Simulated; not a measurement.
**Knight shifts in ZrMo2**

Aim: the contact shift that conduction electrons give to the nuclei of ZrMo2, and how far it is converged.

Main program and level: unnamed code; DFT, PBE, plane-wave PAW, default files (PAW set soft_2), collinear spin, scalar-relativistic.

## Step 1: Starting point

The structure is cubic, space group Fd-3m (No. 227). Conventional cell: a = 7.580 Å, b = 7.580 Å, c = 7.580 Å, α = 90.00°, β = 90.00°, γ = 90.00°. Mo has 6 Mo at 2.68 Å and 6 Zr at 3.14 Å nearest. Zr has 12 Mo at 3.14 Å and 4 Zr at 3.28 Å nearest. Farther neighbours are not listed.

Coordinates:

```cif
data_structure
_symmetry_space_group_name_H-M 'P 1'
_symmetry_Int_Tables_number 1
_cell_length_a 5.3599
_cell_length_b 5.3599
_cell_length_c 5.3599
_cell_angle_alpha 60.000
_cell_angle_beta 60.000
_cell_angle_gamma 60.000
_cell_volume 108.88
loop_
_atom_site_label
_atom_site_type_symbol
_atom_site_fract_x
_atom_site_fract_y
_atom_site_fract_z
_atom_site_occupancy
Mo1 Mo 0.12500 0.62500 0.12500 1
Mo2 Mo 0.12500 0.12500 0.62500 1
Mo3 Mo 0.62500 0.12500 0.12500 1
Mo4 Mo 0.12500 0.12500 0.12500 1
Zr5 Zr 0.75000 0.75000 0.75000 1
Zr6 Zr 0.50000 0.50000 0.50000 1
```

The cell is an entry of the Crystallography Open Database; it need not be the form that is stable at ambient conditions.

## Step 2: Applying a field to the spins

A field acting on the spins alone polarises the electrons at the Fermi level, and through exchange the cores. The spin density that this leaves at a nucleus gives the contact field (2μ₀/3) μB ρ_s, and its ratio to B is the isotropic contact shift K; the spin-dipolar anisotropy is not included. The field, 400 T, is far above laboratory fields so that the moment stands clear of numerical noise; it splits the spins by 46 meV, against a smearing of 50 meV. The net moment comes from states near the Fermi level, so the mesh must be dense.

Contents of input.yaml:

```yaml
crystal:
  lattice:
    - [0.0, 3.79, 3.79]
    - [3.79, 0.0, 3.79]
    - [3.79, 3.79, 0.0]
  atoms:
    - { symbol: Mo, position: [0.125, 0.625, 0.125] }
    - { symbol: Mo, position: [0.125, 0.125, 0.625] }
    - { symbol: Mo, position: [0.625, 0.125, 0.125] }
    - { symbol: Mo, position: [0.125, 0.125, 0.125] }
    - { symbol: Zr, position: [0.75, 0.75, 0.75] }
    - { symbol: Zr, position: [0.5, 0.5, 0.5] }
kpoints:
  mp_grid: { grid: [8, 8, 8] }
scf:
  lower_state_search: "off"
  occupations: { method: fermi_dirac, width: 0.05 }
  convergence: { dr2_threshold: 1.0e-10 }
hamiltonian:
  xc: pbe
output:
  efg:
    contact_densities: true
    quadrupole_moments_barn: { Mo: -0.022, Zr: -0.176 }
  forces: false
  dos: { de: 0.02 }
  write_density: true
  write_potential: true
  elf: true
  volumetric_format: npy
magnetization:
  spin_polarized: true
  magnetic_field: 400
```

The run is started by

```
$ dft run input.yaml --threads 4 --pin off --max-ram 8192MiB --backend cpu --events-out ev --progress --plain --runs-dir out
```

Numbers of over 12 decimals in the logs are rounded to 6 here.

Output:

```text
[a pick of lines, long numbers rounded; other set-up, energy and force rows are left out]
Functional definition: PBE
Basis set: ecut = 420 eV, 2109 PW (Γ)
Symmetry: 48 space group operations
k-points: 29 of 512
SCF iter   1: F=—  HF=-28205.910564 eV  |F-HF|=—  |Δ(HF+E_count)|=         —  Δρ=9.00e-2 (↑8.98e-2 ↓9.00e-2)  dr2=9.88e1  dr2_m=1.93e-4  M=0.076 μB ∫|m|=0.076 μB  β_m=1.00  ethr=3.10e-3  ⟨swp⟩=4.6  Hψ=10018  notcnv=0  defer=11
preconditioner: auto → Kerker (q_TF=auto, 2.592 Å⁻¹)  [metal: Δε(μ)=0.023 eV  Ē_g=5.147 eV  σ=0.050 eV  W_gap=0.11  n_scr=26 (ndim 8)  ℏωp=20.1 eV  f_vac=0.000  D(μ)=3.30/eV (n_scr^D=14)]
SCF iter   2: F=—  HF=-28195.011160 eV  |F-HF|=—  |Δ(HF+E_count)|=    1.09e1  Δρ=4.10e-2 (↑4.10e-2 ↓4.10e-2)  dr2=1.56e1  dr2_m=2.35e-5  M=0.058 μB ∫|m|=0.058 μB  β_m=0.30  ethr=3.10e-3  ⟨swp⟩=2.9  Hψ=6478  notcnv=0  defer=334
SCF iter   3: F=—  HF=-28184.800227 eV  |F-HF|=—  |Δ(HF+E_count)|=    1.02e1  Δρ=5.40e-2 (↑5.12e-2 ↓5.40e-2)  dr2=2.10e-1  dr2_m=2.69e0  M=9.418 μB ∫|m|=9.418 μB  ethr=3.10e-3  ⟨swp⟩=2.9  Hψ=6348  notcnv=0  defer=329
SCF iter   4: F=—  HF=-28190.752255 eV  |F-HF|=—  |Δ(HF+E_count)|=         —  Δρ=4.76e-2 (↑4.76e-2 ↓4.01e-2)  dr2=6.27e-1  dr2_m=1.77e0  M=2.069 μB ∫|m|=2.069 μB  β_m=0.30  ethr=2.62e-4  ⟨swp⟩=2.9  Hψ=5608  notcnv=0  defer=342
SCF iter   5: F=—  HF=-28191.524828 eV  |F-HF|=—  |Δ(HF+E_count)|=   7.73e-1  Δρ=3.67e-2 (↑3.67e-2 ↓3.06e-2)  dr2=3.80e-1  dr2_m=1.04e0  M=1.505 μB ∫|m|=1.505 μB  β_m=0.30  ethr=2.62e-4  ⟨swp⟩=2.4  Hψ=4262  notcnv=0  defer=342
SCF iter   6: F=—  HF=-28191.951319 eV  |F-HF|=—  |Δ(HF+E_count)|=   4.26e-1  Δρ=2.48e-2 (↑2.41e-2 ↓2.48e-2)  dr2=7.02e-3  dr2_m=5.93e-1  M=1.099 μB ∫|m|=1.099 μB  β_m=0.30  ethr=2.62e-4  ⟨swp⟩=2.7  Hψ=5854  notcnv=0  defer=342
SCF iter   7: F=—  HF=-28192.218668 eV  |F-HF|=—  |Δ(HF+E_count)|=   2.67e-1  Δρ=1.89e-2 (↑1.87e-2 ↓1.89e-2)  dr2=4.52e-3  dr2_m=3.53e-1  M=0.763 μB ∫|m|=0.763 μB  β_m=0.30  ethr=8.77e-6  ⟨swp⟩=2.2  Hψ=4532  notcnv=0  defer=342
SCF iter   8: F=—  HF=-28192.382124 eV  |F-HF|=—  |Δ(HF+E_count)|=   1.63e-1  Δρ=1.46e-2 (↑1.46e-2 ↓1.41e-2)  dr2=2.36e-3  dr2_m=2.05e-1  M=0.532 μB ∫|m|=0.532 μB  β_m=0.30  ethr=5.65e-6  ⟨swp⟩=2.1  Hψ=5202  notcnv=0  defer=342
SCF iter   9: F=—  HF=-28192.476173 eV  |F-HF|=—  |Δ(HF+E_count)|=   9.40e-2  Δρ=1.09e-2 (↑1.09e-2 ↓1.06e-2)  dr2=1.28e-3  dr2_m=1.16e-1  M=0.384 μB ∫|m|=0.384 μB  β_m=0.65  ethr=2.95e-6  ⟨swp⟩=2.8  Hψ=4920  notcnv=0  defer=342
SCF iter  10: F=—  HF=-28192.598403 eV  |F-HF|=—  |Δ(HF+E_count)|=   1.22e-1  Δρ=7.15e-4 (↑7.15e-4 ↓6.77e-4)  dr2=7.19e-5  dr2_m=4.69e-4  M=0.050 μB ∫|m|=0.051 μB  β_m=0.76  ethr=1.61e-6  ⟨swp⟩=2.0  Hψ=5580  notcnv=0  defer=342
SCF iter  11: F=—  HF=-28192.598632 eV  |F-HF|=—  |Δ(HF+E_count)|=         —  Δρ=2.93e-4 (↑2.75e-4 ↓2.93e-4)  dr2=2.46e-5  dr2_m=7.67e-5  M=0.049 μB ∫|m|=0.049 μB  β_m=0.76  ethr=8.98e-8  ⟨swp⟩=4.8  Hψ=7754  notcnv=0  defer=235
SCF iter  12: F=—  HF=-28192.598697 eV  |F-HF|=—  |Δ(HF+E_count)|=   6.52e-5  Δρ=9.93e-5 (↑9.61e-5 ↓9.93e-5)  dr2=4.46e-6  dr2_m=8.64e-6  M=0.054 μB ∫|m|=0.054 μB  β_m=0.88  ethr=3.07e-8  ⟨swp⟩=2.1  Hψ=4463  notcnv=0  defer=235
SCF iter  13: F=—  HF=-28192.598707 eV  |F-HF|=—  |Δ(HF+E_count)|=   1.07e-5  Δρ=1.33e-5 (↑8.88e-6 ↓1.33e-5)  dr2=7.28e-7  dr2_m=5.05e-8  M=0.056 μB ∫|m|=0.056 μB  β_m=0.89  ethr=5.57e-9  ⟨swp⟩=2.1  Hψ=4523  notcnv=0  defer=235
SCF iter  14: F=—  HF=-28192.598707 eV  |F-HF|=—  |Δ(HF+E_count)|=   2.26e-8  Δρ=5.05e-6 (↑5.05e-6 ↓3.62e-6)  dr2=7.84e-8  dr2_m=8.98e-9  M=0.056 μB ∫|m|=0.056 μB  β_m=0.94  ethr=9.10e-10  ⟨swp⟩=2.0  Hψ=3767  notcnv=0  defer=235
SCF iter  15: F=—  HF=-28192.598708 eV  |F-HF|=—  |Δ(HF+E_count)|=   1.32e-8  Δρ=1.47e-6 (↑1.47e-6 ↓9.41e-7)  dr2=4.04e-9  dr2_m=9.34e-10  M=0.056 μB ∫|m|=0.056 μB  β_m=0.97  ethr=9.80e-11  ⟨swp⟩=2.1  Hψ=3895  notcnv=0  defer=235
[...]
SCF converged after 18 iterations
Magnetization: 0.0562 μB (40.0281 up, 39.9719 down)
Absolute magnetization: 0.0562 μB (∫|ρ↑−ρ↓|, with the PAW one-centre terms)
Per-site moments (μB) at R_I (Å): [(0.00671582, 1.105473), (0.00671582, 1.105473), (0.00671582, 1.105473), (0.00671582, 1.105473), (0.00418206, 1.296282), (0.00418206, 1.296282)]
Free energy (F): -28192.598708 eV
Fermi energy:    17.714014 eV
--- PAW observables at the nuclei: V_zz in 10²¹ V/m², potentials from the cell's mean, atoms counted from 1 ---
  atom   1  Mo V_zz =    +0.577107   η = 0.0000   by run symmetry: allowed   C_q = -0.3070 MHz
            electrostatic potential = -6359.770923 V   contact ρ = 595284.522755 e/Å³   contact ρ_s (e/Å³): all electrons +0.048442, valence +0.056166
  atom   2  Mo V_zz =    +0.577107   η = 0.0000   by run symmetry: allowed   C_q = -0.3070 MHz
            electrostatic potential = -6359.770923 V   contact ρ = 595284.522755 e/Å³   contact ρ_s (e/Å³): all electrons +0.048442, valence +0.056166
  atom   3  Mo V_zz =    +0.577107   η = 0.0000   by run symmetry: allowed   C_q = -0.3070 MHz
            electrostatic potential = -6359.770923 V   contact ρ = 595284.522755 e/Å³   contact ρ_s (e/Å³): all electrons +0.048442, valence +0.056166
  atom   4  Mo V_zz =    +0.577107   η = 0.0000   by run symmetry: allowed   C_q = -0.3070 MHz
            electrostatic potential = -6359.770923 V   contact ρ = 595284.522755 e/Å³   contact ρ_s (e/Å³): all electrons +0.048442, valence +0.056166
  atom   5  Zr V_zz =    +0.000000   η = 0.0000   by run symmetry: forbidden   C_q = -0.0000 MHz
            electrostatic potential = -5932.559861 V   contact ρ = 490530.234645 e/Å³   contact ρ_s (e/Å³): all electrons -0.002486, valence -0.000041
  atom   6  Zr V_zz =    +0.000000   η = 0.0000   by run symmetry: forbidden   C_q = -0.0000 MHz
            electrostatic potential = -5932.559861 V   contact ρ = 490530.234645 e/Å³   contact ρ_s (e/Å³): all electrons -0.002486, valence -0.000041
--- Band table (eV; the first three rows and the last of 58) ---
  k-point 0 ↑: bands = ["-43.0649", "-42.7858", "-42.7858", "-42.7858", "-30.8033", "-30.7339", "-18.2251", "-17.4198", "-17.4198", "-17.4198", "-17.1614", "-17.1614", "-16.5480", "-16.5480", "-16.5480", "-16.3872", "-16.3872", "-16.3872", "-8.9230", "-8.9230", "-8.9230", "-8.6909", "-8.6909", "-8.6909", "11.3830", "12.4262", "13.7828", "13.7828", "13.7828", "14.9641", "14.9641", "14.9641", "15.2295", "15.2295", "17.1151", "17.1151", "18.0300", "18.0300", "18.0300", "18.4595", "18.4595", "18.4595", "18.9897", "18.9897", "19.4625", "19.4625", "19.4625", "20.9640", "20.9640", "20.9640", "21.0616", "22.5601", "22.5601", "22.8834", "22.8834", "22.8834"]
  k-point 1 ↑: bands = ["-43.0572", "-42.7939", "-42.7859", "-42.7859", "-30.8015", "-30.7359", "-18.1850", "-17.4083", "-17.4011", "-17.4011", "-17.1524", "-17.1524", "-16.5713", "-16.5713", "-16.5479", "-16.4469", "-16.3950", "-16.3950", "-8.9239", "-8.9239", "-8.9174", "-8.6986", "-8.6891", "-8.6891", "11.5605", "12.5620", "13.8461", "13.8775", "13.8775", "14.8231", "15.0002", "15.0002", "15.2992", "15.2992", "17.1069", "17.1069", "17.7279", "17.8350", "17.8350", "18.4721", "18.4955", "18.4955", "18.9642", "18.9642", "19.4289", "19.5352", "19.5352", "20.1292", "20.9461", "20.9461", "21.8293", "22.4020", "22.4020", "22.5387", "22.5387", "22.8832"]
  k-point 2 ↑: bands = ["-43.0363", "-42.8158", "-42.7859", "-42.7859", "-30.7965", "-30.7413", "-18.0816", "-17.3660", "-17.3576", "-17.3576", "-17.1166", "-17.1166", "-16.6460", "-16.6460", "-16.6122", "-16.5478", "-16.4078", "-16.4078", "-8.9259", "-8.9259", "-8.9099", "-8.7109", "-8.6848", "-8.6848", "12.0447", "12.9123", "13.9819", "14.1189", "14.1189", "14.5798", "15.1132", "15.1132", "15.5155", "15.5155", "17.0047", "17.0047", "17.0262", "17.4296", "17.4296", "18.4069", "18.5517", "18.5517", "18.8851", "18.8851", "19.2220", "19.3501", "19.6976", "19.6976", "20.7379", "20.7379", "22.0147", "22.0147", "22.2042", "22.2042", "22.3544", "22.8827"]
  k-point 28 ↓: bands = ["-42.8762", "-42.8762", "-42.7352", "-42.7352", "-30.7209", "-30.7209", "-17.5125", "-17.5125", "-17.1331", "-17.1331", "-16.9148", "-16.9148", "-16.8929", "-16.8929", "-16.6300", "-16.6300", "-16.4831", "-16.4831", "-8.9076", "-8.9076", "-8.7563", "-8.7563", "-8.6104", "-8.6104", "14.2199", "14.2199", "14.3122", "14.3122", "15.0791", "15.0791", "15.3302", "15.3302", "15.8387", "15.8387", "16.0230", "16.0230", "16.7918", "16.7918", "16.9483", "16.9483", "17.4824", "17.4824", "18.4015", "18.4015", "19.9784", "19.9784", "20.0793", "20.0793", "20.6272", "20.6272", "21.5041", "21.5041", "21.5883", "21.5883", "22.0858", "22.0858"]
```

Wall time 12 s (4 threads of Arm Neoverse V1, shared host); peak memory 0.69 GiB.

The moment is 0.0562 μB a cell, a spin susceptibility of 13.1 × 10⁻⁶ emu per mole of atoms. With 7.769 T for 1 e/Å³:

| site | nucleus | contact shift (ppm) | from valence states | rest (mostly cores) |
| --- | --- | --- | --- | --- |
| Mo | 95Mo | 941 | 1090 | -150 |
| Zr | 91Zr | -48 | -0.8 | -48 |

The split depends on the files: semicore shells that they treat as valence count in the first part.

## Step 3: Is the response linear?

The shift is a ratio that holds only while the moment grows in step with the field, so the field is doubled.

input.yaml, as its differences from that of step 2:

```diff
@@ -25,9 +25,4 @@
   forces: false
-  dos: { de: 0.02 }
-  write_density: true
-  write_potential: true
-  elf: true
-  volumetric_format: npy
 magnetization:
   spin_polarized: true
-  magnetic_field: 400
+  magnetic_field: 800
```

Output:

```text
[a pick of lines, long numbers rounded; other set-up, energy and force rows are left out]
[...]
Basis set: ecut = 420 eV, 2109 PW (Γ)
[... 1 set-up line as in the run before ...]
k-points: 29 of 512
[...]
SCF converged after 18 iterations
Magnetization: 0.1158 μB (40.0579 up, 39.9421 down)
Absolute magnetization: 0.1158 μB (∫|ρ↑−ρ↓|, with the PAW one-centre terms)
Per-site moments (μB) at R_I (Å): [(0.013808, 1.105473), (0.013808, 1.105473), (0.013808, 1.105473), (0.013808, 1.105473), (0.00872293, 1.296282), (0.00872293, 1.296282)]
Free energy (F): -28192.600688 eV
Fermi energy:    17.713872 eV
[...]
atom   1  Mo V_zz =    +0.523944   η = 0.0000   by run symmetry: allowed   C_q = -0.2787 MHz
[...]
atom   2  Mo V_zz =    +0.523944   η = 0.0000   by run symmetry: allowed   C_q = -0.2787 MHz
[...]
atom   3  Mo V_zz =    +0.523944   η = 0.0000   by run symmetry: allowed   C_q = -0.2787 MHz
[...]
atom   4  Mo V_zz =    +0.523944   η = 0.0000   by run symmetry: allowed   C_q = -0.2787 MHz
[...]
atom   5  Zr V_zz =    -0.000000   η = 0.0000   by run symmetry: forbidden   C_q = +0.0000 MHz
[...]
atom   6  Zr V_zz =    -0.000000   η = 0.0000   by run symmetry: forbidden   C_q = +0.0000 MHz
[...]
```

Elapsed: 11 s, on 4 threads; peak memory 0.62 GiB.

The moment goes from 0.0562 to 0.116 μB, a factor of 2.06, and the shift of Mo from 941 to 965 ppm. The response is not linear at these fields: Zr moves by -7 ppm, so the values depend on the field used.

## Step 4: Other settings

Each row names what differs in the settings from the first run, the PAW files staying the same unless named (PBE, default files (PAW set soft_2), mesh 8×8×8, fermi dirac smearing of 0.05 eV, cutoff 420 eV, 400 T). Shifts in ppm; times on 4 threads of Arm Neoverse V1, shared host.

| run | time | χ_s (10⁻⁶ emu/mol) | Mo | Zr |
| --- | --- | --- | --- | --- |
| first run | 12 s | 13.1 | 941 | -48 |
| fermi dirac 0.025 eV | 11 s | 8.24 | 591 | 18 |
| mesh 10×10×10 | 16 s | 24.6 | 951 | -332 |
| LDA | 10 s | 12.9 | 972 | -44 |

## Step 5: Summary of results

```yaml
95mo_contact_shift: 941 ppm
91zr_contact_shift: -48 ppm
spin_susceptibility: 13.1 × 10⁻⁶ emu per mole of atoms
```

What this shows: The spin part of the Knight shift is 941 ppm on Mo and -48 ppm on Zr in the first run. For its size, with shifts under 60 ppm counted as 60, Zr moves most with the settings. The finer mesh 10×10×10 changes the shift of Zr by -284 ppm; at least one site moves by over 5 %, so the first run is not converged in the mesh. Narrowing the smearing to 0.025 eV on the same mesh changes the shift of Zr by +66 ppm; a narrower smearing also needs a finer mesh, so this mixes a real change with noise. Another functional changes the shift of Zr by +5 ppm (LDA). Over the rows of this table on the first cell the shift spans 591 to 972 ppm on Mo and -332 to 18 ppm on Zr. On Zr the runs differ even in sign. 1 further run of this session (failed, refused or on trial settings) is not shown. The orbital shift is left out; on d- and f-block metals such as Mo and Zr it can be large.

[Logs are printed without paths, hosts, clocks, repeated set-up lines and the standing remarks that a program may print on its own settings, such as how far it seeks lower states.]

[Hosts, paths, dates, database ids (printed as entryN), source tags and the programs' standing remarks are cut or masked in the printed files.]
